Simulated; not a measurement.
# N_O in HfO2 (P2_1/c), charge −1, part 2 of 2

Wanted: the geometry of N_O at charge −1 in HfO2 (P2_1/c), and the states that it brings. We take a cell of 96 host atoms with 1 O taken out and 1 N put in.

Plane-wave PAW DFT, r2SCAN; relaxation and single points of a defect supercell at fixed charge in a uniform background.

So far: Set-up; Geometry, r2SCAN.

### Step 3. Levels and charges at this geometry

Level of this step: plane-wave PAW DFT, r2SCAN; single point of a charged defect supercell on the structure relaxed with r2SCAN; PAW set soft_1.

Defect states can disperse in a cell of this size, so the energy is taken again at a 2×2×2 shifted mesh, on the relaxed structure. This run also reports how far each state near the gap is spread.

The sampling is now a 2×2×2 shifted mesh.

qm1.point/input.yaml

```yaml
crystal:
  checkpoint: "../qm1.relax.run"
  host: checkpoint
total_charge: -1
basis:
  ecutwfc: 500
  xc_grid: 2
hamiltonian:
  xc: r2scan
  pseudopotentials: { kind: paw, paw: { folder: soft_1 } }
kpoints:
  mp_grid: { grid: [2, 2, 2], shift: [0.5, 0.5, 0.5] }
scf:
  occupations: { method: fermi_dirac, width: 0.01 }
  max_iter: 80
output:
  forces: true
  eigenvalues: true
  charged_corrections:
    epsilon: [[5.04, 0.0, 0.14], [0.0, 5.07, 0.0], [0.14, 0.0, 4.75]]
    static_epsilon: [[20.65, 0.0, 1.35], [0.0, 18.84, 0.0], [1.35, 0.0, 15.26]]
    defect_position: [0.534971, 0.583262, 0.422132]
  eigenstates: { localisation: true }
  populations: true
  band_densities: [{ bands: [v1, v1] }, { bands: [c1, c1] }]
  write_density: true
  write_potential: true
  volumetric_format: npy
  elf: true
checkpoint:
  read: "../qm1.relax.run"
  write: "../qm1.point.run"
  compress: false
  write_wavefunctions: false
  write_every: 100000
```

Command:

```
$ dft run input.yaml --threads 6 --pin off --max-ram 37683MiB --backend cuda --events-out ev --progress --plain --runs-dir out
```

Numbers of over 12 decimals in the logs are rounded to 6 here.

What it wrote:

```text
[...]
crystal.checkpoint: the structure is that of <dir>, a `relax` run, at its step 7: its result, under r2scan at a charge of -1 e; 96 atoms read, 0 with a starting moment; crystal.structure_sha256 for this input is
[...]
GPU FFT provider: cuFFT
GPU libraries: cuBLAS 13.8.2, cuFFT 12.4.0, cuSOLVER 12.3.4
Crystal: 96 atoms, lattice volume = 1107.655 Å³
Basis set: ecut = 500 eV, 28081 PW (Γ), exchange–correlation on 150×160×160 points (8 copies of the dense FFT grid, shifted against one another)
Bands: 730, of which v1, the nominal top of the filled ones, is band 608 counted from 1 (607 counted from 0)
Symmetry: 1 space group operations
[...]
k-points: 4 of 8 (time reversal used)
[...]
Stability of the state it starts from, as read at its close in the unpolarized treatment: not read negative (Ritz values of 1 − χ₀K, real part plus size of imaginary part, from 1.0 to 1.7, by its mixing steps under no symmetry)
[...]
GPU buffer pool allocated for 480000 grid points (all kernels)
[...]
SCF iter   4: F=-539868.479958 eV  HF=-539868.479958 eV  |F-HF|=9.78e-9  |Δ(HF+E_count)|=   4.19e-9  Δρ=1.92e-6  dr2=2.71e-8  dr2_τ=2.30e-9  ethr=8.22e-12  ⟨swp⟩=11.5  Hψ=32318  notcnv=0
SCF 1 converged in 4 iterations: F = -539868.479958 eV  dr2 = 2.71e-8
[...]
SCF converged after 4 iterations
Free energy (F): -539868.479958 eV
[...]
Internal energy: -539868.479958 eV  (E = F + TS)
E sigma→0 (E₀):  -539868.479958 eV
Fermi energy:    15.357221 eV
[...]
--- Forces (eV/Å), atoms counted from 1 ---
  atom   1  Hf     0.00284044    -0.00173238    -0.00198017
  atom   2  Hf     0.01167633     0.01162784    -0.00497299
  [... 8 atoms left out ...]
  atom  11  O     -0.00665586    -0.00314522    -0.00029096
  [... 10 atoms left out ...]
  atom  22  O      0.00131473    -0.00332943    -0.00266158
  [... 12 atoms left out ...]
  atom  35  O     -0.00724987    -0.00125567     0.00015350
  [... 37 atoms left out ...]
  atom  73  Hf     0.00009682    -0.00286347    -0.00283615
  [... 7 atoms left out ...]
  atom  81  O      0.00301165     0.00295247    -0.00028296
  [... 2 atoms left out ...]
  atom  84  N     -0.01251785    -0.01013469     0.01242232
  [... 3 atoms left out ...]
  atom  88  Hf     0.00071781     0.00258258    -0.00351355
  [... 2 atoms left out ...]
  atom  91  O     -0.00086278    -0.00183592     0.00435258
  [... 1 atom left out ...]
  atom  93  O      0.00451979     0.00195202    -0.00271896
  [... 3 atoms left out ...]
  max |Σ_I F_I| component: 4.54e-3 eV/Å
[...]
F Makov-Payne    = n/a  (the rows are of the electrons' constant alone; dft place-levels tells what screens the charge)
[...]
--- Band table (eV) ---
[...]
[... further k-points left out ...]
--- Löwdin populations: 96 sites ---
  site symbol       q [e]
     0     Hf     24.5026
     1     Hf     24.5941
  [... 8 atoms left out ...]
    10      O      6.6809
  [... 10 atoms left out ...]
    21      O      6.6716
  [... 12 atoms left out ...]
    34      O      6.6778
  [... 37 atoms left out ...]
    72     Hf     24.6156
  [... 7 atoms left out ...]
    80      O      6.6780
  [... 2 atoms left out ...]
    83      N      5.7569
  [... 3 atoms left out ...]
    87     Hf     24.5747
  [... 2 atoms left out ...]
    90      O      6.7196
  [... 1 atom left out ...]
    92      O      6.6753
  [... 3 atoms left out ...]
  spilling = 0.002713 (of n_electrons = 1216.000000)
--- Band densities, each state counted as filled ---
  window                                       electrons  max residual (eV)  cut levels
  bands: [v1, v1]                               2.000000             3.2e-9           0
  bands: [c1, c1]                               2.000000             8.3e-5           0
```

The job ended after 16 s (1 × NVIDIA H100 80GB HBM3 with 6 threads of AMD EPYC 7R13 (Zen 3), shared host; peak memory 4 GiB; 68 s of CPU time).

The column dr2 measures how far the density is from self-consistency, as an energy; F and HF (Harris–Foulkes) agree once it is small.

Under r2SCAN at a 2×2×2 shifted mesh the largest force component on this structure is 0.01 eV/Å.

States next to the filling edge at the first k-point, on the run's own zero (eigenstates.tsv). The participation number counts the atoms that a state is spread over, of 96; bands count from 0.

```tsv
spin	band	energy (eV)	occupation	participation	largest share on	share
both	602	12.233	2.00	38.0	O33	0.04
both	603	12.358	2.00	18.4	O72	0.11
both	604	12.465	2.00	20.2	O36	0.07
both	605	12.679	2.00	4.6	N84	0.44
both	606	13.053	2.00	3.7	N84	0.51
both	607	13.418	2.00	2.9	N84	0.58
both	608	17.363	0.00	64.9	Hf86	0.03
both	609	17.430	0.00	67.9	Hf1	0.03
both	610	17.569	0.00	68.5	Hf38	0.02
both	611	17.707	0.00	54.6	Hf61	0.04
both	612	17.730	0.00	58.5	Hf39	0.04
```

Under r2SCAN at the first k-point of a 2×2×2 shifted mesh, the highest filled state is spread over 3 of 96 atoms, and the lowest empty one, 3.94 eV above it, is spread over 65 of 96 atoms.

Valence electrons by atom (Löwdin), nearest atoms first, with the excess over far atoms of the same element, which can also hold differences between inequivalent host sites (the log counts sites from 0):

```tsv
atom	distance from the centre (Å)	electrons	excess
N84	0.03	5.757	-
Hf2	2.00	24.594	0.088
Hf73	2.00	24.616	0.110
Hf88	2.07	24.575	0.069
O22	2.61	6.672	-0.032
O91	2.61	6.720	0.016
O93	2.82	6.675	-0.029
O35	2.87	6.678	-0.026
```

Smooth density of the highest filled band in the ab plane at fractional z = 0.422, through the centre, with atoms of Hf and O and N within 0.45 Å of it.

Values in units of 1e-1 Å⁻³, 13 rows by 16 columns, each cell a mean:
```
0.0 0.0 0.0 0.0 0.0 0.0 0.0 0.0 0.0 0.0 0.0 0.0 0.0 0.0 0.0 0.0
0.0 0.0 0.0 0.0 0.0 0.0 0.0 0.0 0.0 0.0 0.0 0.0 0.0 0.0 0.0 0.0
0.0 0.0 0.0 0.0 0.0 0.0 0.0 0.0 0.0 0.0 0.0 0.0 0.0 0.0 0.0 0.0
0.0 0.0 0.0 0.0 0.0 0.0 0.0 0.2 0.4 0.3 0.0 0.0 0.0 0.0 0.0 0.0
0.0 0.0 0.0 0.0 0.0 0.0 0.2 1.6 4.6 0.6 0.1 0.0 0.0 0.0 0.0 0.0
0.0 0.0 0.0 0.0 0.0 0.0 0.4 1.3 5.2 4.9 0.8 0.1 0.0 0.0 0.0 0.0
0.0 0.0 0.0 0.0 0.1 0.1 0.1 0.1 1.1 1.5 0.4 0.0 0.0 0.0 0.0 0.0
0.0 0.0 0.0 0.0 0.0 0.1 0.0 0.0 0.1 0.1 0.0 0.0 0.0 0.0 0.0 0.0
0.0 0.0 0.0 0.0 0.0 0.0 0.0 0.0 0.0 0.0 0.0 0.0 0.0 0.0 0.0 0.0
0.0 0.0 0.0 0.0 0.0 0.0 0.0 0.0 0.0 0.0 0.0 0.0 0.0 0.0 0.0 0.0
0.0 0.0 0.0 0.0 0.0 0.0 0.0 0.0 0.0 0.0 0.0 0.0 0.0 0.0 0.0 0.0
0.0 0.0 0.0 0.0 0.0 0.0 0.0 0.0 0.1 0.0 0.0 0.0 0.0 0.0 0.0 0.0
0.0 0.0 0.0 0.0 0.0 0.0 0.0 0.0 0.1 0.1 0.0 0.0 0.0 0.0 0.0 0.0
```
Columns run along a (10.2 Å), rows up along b (10.4 Å). Atoms in or near the plane, at fractional coordinates: Hf at (0.37, 0.48), O at (0.03, 0.08), Hf at (0.36, 0.98), O at (0.03, 0.58), Hf at (0.86, 0.48), O at (0.53, 0.08), Hf at (0.86, 0.98), N at (0.54, 0.58).

Smooth density of the lowest empty band in the ab plane at fractional z = 0.422, through the centre, with atoms of Hf and O and N within 0.45 Å of it.

Values in units of 1e-3 Å⁻³, 13 rows by 16 columns, each cell a mean:
```
1.0 0.1 0.1 0.6 3.2 4.1 4.7 4.8 1.0 0.1 0.1 0.6 3.3 4.3 5.0 4.9
0.2 0.1 0.5 0.4 1.0 4.7 2.8 0.3 0.2 0.1 0.5 0.4 1.1 4.6 2.7 0.3
0.3 1.0 1.7 0.8 1.1 1.8 1.0 0.1 0.2 0.8 1.4 0.7 0.7 1.4 0.8 0.1
1.1 4.7 3.1 0.9 1.0 0.8 0.5 0.1 0.9 4.1 2.4 0.6 0.6 0.4 0.3 0.1
0.4 0.7 1.6 1.2 0.2 0.7 1.2 0.6 0.3 0.6 1.0 1.0 0.2 0.6 0.9 0.3
1.2 0.7 0.7 0.9 0.9 2.2 5.7 1.2 1.1 0.7 0.8 1.2 0.9 2.9 5.4 0.8
1.0 0.2 0.2 0.7 4.3 5.3 3.6 3.7 1.5 0.3 0.3 1.2 5.1 4.8 5.1 4.1
0.5 0.1 0.1 0.3 0.8 3.2 3.0 1.6 0.7 0.1 0.1 0.2 1.1 4.1 3.4 2.0
0.1 0.4 1.6 0.6 0.9 2.3 1.5 0.1 0.1 0.4 1.2 0.6 0.9 2.5 1.5 0.1
1.0 3.6 2.4 1.1 1.4 1.1 0.5 0.1 1.0 4.1 2.5 1.1 1.1 1.0 0.5 0.1
0.8 2.9 2.7 1.1 0.4 0.5 0.5 0.1 0.8 3.4 2.7 1.1 0.4 0.4 0.5 0.1
0.8 0.5 1.3 1.3 0.3 1.9 3.1 0.9 0.9 0.4 1.3 1.3 0.3 1.8 3.0 0.8
1.0 0.4 0.6 1.3 3.2 3.9 5.4 1.4 1.1 0.5 0.6 1.4 3.5 3.9 5.5 1.4
```
Columns run along a (10.2 Å), rows up along b (10.4 Å). Atoms in or near the plane, at fractional coordinates: Hf at (0.37, 0.48), O at (0.03, 0.08), Hf at (0.36, 0.98), O at (0.03, 0.58), Hf at (0.86, 0.48), O at (0.53, 0.08), Hf at (0.86, 0.98), N at (0.54, 0.58).

ELF in the ab plane at fractional z = 0.422, through the centre, with atoms of Hf and O and N within 0.45 Å of it. It is the smooth field of the valence electrons, not physical close to the nuclei.

Ten even steps from '_' (0.02) to '@' (0.85), each cell a mean:
```
..--::____::::..==%%@@@@%%::..::::..__..::..::##@@@@@@++__
________--**##==::**%%%%++..________..++##**::==##%%##::__
::..__..**%%%%##--..::::..::--::____--##%%%%**::::::....::
++--__..==##%%%%++..____::==++==..__::**%%%%##--____..==++
++::__..::----==--..__..--++++--____..::--==--::____::++**
::__..++**==..__________..::::____--**++--__________..::--
____::**##**::__..__________......==####==......__________
++++::::==--::--==::____..--**##++----==::::====::____..--
@@@@%%==....--**++--____--##@@%%%%##--....==**++::____==%%
##++%%##::..--++==..____--%%%%--++@@##....--==--..____++@@
%%##@@%%--__......--**++--++@@++**@@##::__....::++++----%%
%%%%%%++..______--%%@@@@##--##@@@@%%++..____..**@@@@%%==--
::--::____..::..--%%@@@@%%--..====::____::..::##@@@@@@++__
________--****==::++%%%%++..________..==**++::==##%%##::__
::..__..**%%%%##--..::::..::::..____--##%%%%**::::::....::
++--__..==##%%##++..__..--++**==..__::**%%%%##--____::==++
++::__..::----==::____..==****==..__..::--====::____::++**
::__..++**++::__________::----..__--****--..________..::--
____::**##**::__..______________..==####==..__..__________
**++--::==--::--==::______::==++==::----::::----..____..==
@@@@%%==....--**++--..__::**@@@@%%**::__::++**==::____==%%
##++%%##::..--++==..____::%%@@++##@@++__::==++--..__..++@@
%%##@@%%::__......--++++::++@@##%%@@**____....::++++----%%
%%%%%%++..______--%%@@@@**::**%%%%##--______..**@@@@%%==--
```
Columns run along a (10.2 Å), rows up along b (10.4 Å). Atoms in or near the plane, at fractional coordinates: Hf at (0.37, 0.48), O at (0.03, 0.08), Hf at (0.36, 0.98), O at (0.03, 0.58), Hf at (0.86, 0.48), O at (0.53, 0.08), Hf at (0.86, 0.98), N at (0.54, 0.58).

### Step 4. Outcome

| Quantity | Value |
| --- | --- |
| charge | −1 |
| total moment | none, the run has no spin polarisation |
| energy gained in the first finished relaxation of this state as set up | 2.60 eV, from the randomly displaced start |
| largest displacement from the ideal sites | 0.09 Å |
| neighbours of N84 | Hf 1.99, Hf 2.01, Hf 2.07, O 2.60, O 2.62, O 2.85, O 2.85, O 2.86, O 2.88 Å |
| correction by place-levels, image charge and alignment (r2SCAN) | 0.09 eV |
| move of N84 off its site | 0.04 Å |
| highest filled state at the first k-point | spread over 3 of 96 atoms |
| lowest empty state at the first k-point | 3.94 eV above it, spread over 65 of 96 atoms |

In words: At charge −1 the cell relaxes by 2.60 eV from its start (a figure that depends in part on that start) in its first finished relaxation; after the last one (r2SCAN) atoms stand up to 0.09 Å from the ideal sites; at the first k-point the highest filled state is spread over 3 of 96 atoms and the lowest empty one lies 3.94 eV above it. place-levels (r2SCAN) holds charge −1 at 0 μB, and puts (0/−1) at 1.41 eV above the valence top, with a gap of 4.60 eV. The energy fell by 2.604 eV from the randomly displaced start; against the sites as typed, O81 ends farthest off, by 0.09 Å, once the mean shift is taken out. Against a neutral run at the same places, place-levels reads the difference in charge as narrow (1.15 Å where it is widest against the cell, wide from 1.79 Å); the carrier so read can be that of either run. Limits: r2SCAN makes the gap too small and tends to spread out bound carriers; spin–orbit coupling, which can matter with heavy atoms, is left out.

[Logs are printed without paths, hosts, clocks, repeated set-up lines and the standing remarks that a program may print on its own settings, such as how far it seeks lower states.]

[Hosts, paths, dates, database ids (printed as entryN), source tags and the programs' standing remarks are cut or masked in the printed files.]

[A defect's name tells the site on which it was built; relaxed atoms can leave that site.]

[For some hosts the program warned that the k-mesh of the response run may be too coarse for force constants and the static dielectric constant; such warnings are not shown here.]
